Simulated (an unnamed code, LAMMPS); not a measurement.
**What do other settings change for liquid (K,Li)2CO3 at 900 K (96 atoms)?**

Density of this cell: 1.94 g/cm³. The cell holds 96 atoms: 16 C, 48 O, 12 K and 20 Li. Its edges and angles: a = 11.031 Å, b = 11.031 Å, c = 11.031 Å, α = 90.0°, β = 90.0°, γ = 90.0°. 12 K+, 20 Li+, 16 CO3 2- placed at random, at 1.94 g/cm³; overlaps pushed apart, then 10 ps at 1300 K with harmonic planar carbonate ions with charges +1 on C and -1 on O; Joung-Cheatham ions (J. Phys. Chem. B 112, 9020 (2008)); charges of ions scaled by 0.8. Snapshot after 20 ps at 900 K and fixed volume.

Geometry: as in the input.

Reference run: Kohn-Sham DFT, PBE, PAW (set soft_2), plane waves (unnamed code), cutoff 420 eV, Γ point, fixed occupations.

```
r.m.s. force component                           : 2.284 eV/Å
pressure                                         : 7.671 GPa
gap (highest filled to lowest empty level) : 2.582 eV
SCF cycles                                       : 9
time                                             : 23 s on 4 threads of Arm Neoverse V1, shared host
```

Q: Estimate how much each variant changes the results, and its time and memory.
- support functions medium
- functional revPBE
- cutoff 600 eV
- functional PBEsol

Each row is set against the plane-wave reference (Kohn-Sham DFT, PBE, PAW (set soft_2), plane waves; r.m.s. force component 2.28 eV/Å). Energies are set beside the reference only for runs with its functional, potentials and electron count. The program adds a Pulay correction for the finite basis to its stress, so pressure follows the cutoff otherwise than in a code without one. Times are for 4 threads of Arm Neoverse V1, shared host. The reference's time includes grids, which some other runs skip.

```
                     run  Δ force, r.m.s. (meV/Å)  share of r.m.s. force (%)  Δ energy (meV/atom)  Δ pressure (GPa)  Δ gap (eV)  cycles     time  host memory (GiB)
               reference                        -                          -                    -                 -           -       9     23 s                1.6
support functions medium                     6.13                      0.269                -5.14           -0.0249      6.0e-4      15  4.3 min                4.3
       functional revPBE                     83.8                       3.67                    -              2.11       0.221      10     21 s                1.6
           cutoff 600 eV                     3.62                      0.159                -4.03           -0.0141      9.0e-4       9     33 s                2.6
       functional PBEsol                      113                       4.93                    -             -1.91     -0.0249      10     21 s                1.6
```

Among the changes of functional, dispersion, potentials or spin set against this reference, functional PBEsol moves the forces most, by 113 meV/Å r.m.s. (4.9 %). Among numerical settings the force difference runs from 3.6 meV/Å (cutoff 600 eV) to 6.1 meV/Å (support functions medium). At 96 atoms the run with support functions medium takes roughly 11 times the time of plane waves (whose run also made extra analyses, so the like-for-like ratio is larger), in 15 SCF cycles against 9. In energy the support functions at preset levels lie below plane waves at 420 eV. Their grid holds more waves than that cutoff, so part of the difference is likely the reference's own basis error. 

[Logs are printed without paths, hosts, clocks, repeated set-up lines and the standing remarks that a program may print on its own settings, such as how far it seeks lower states.]

[Hosts, paths, dates, database ids (printed as entryN), source tags and the programs' standing remarks are cut or masked in the printed files.]
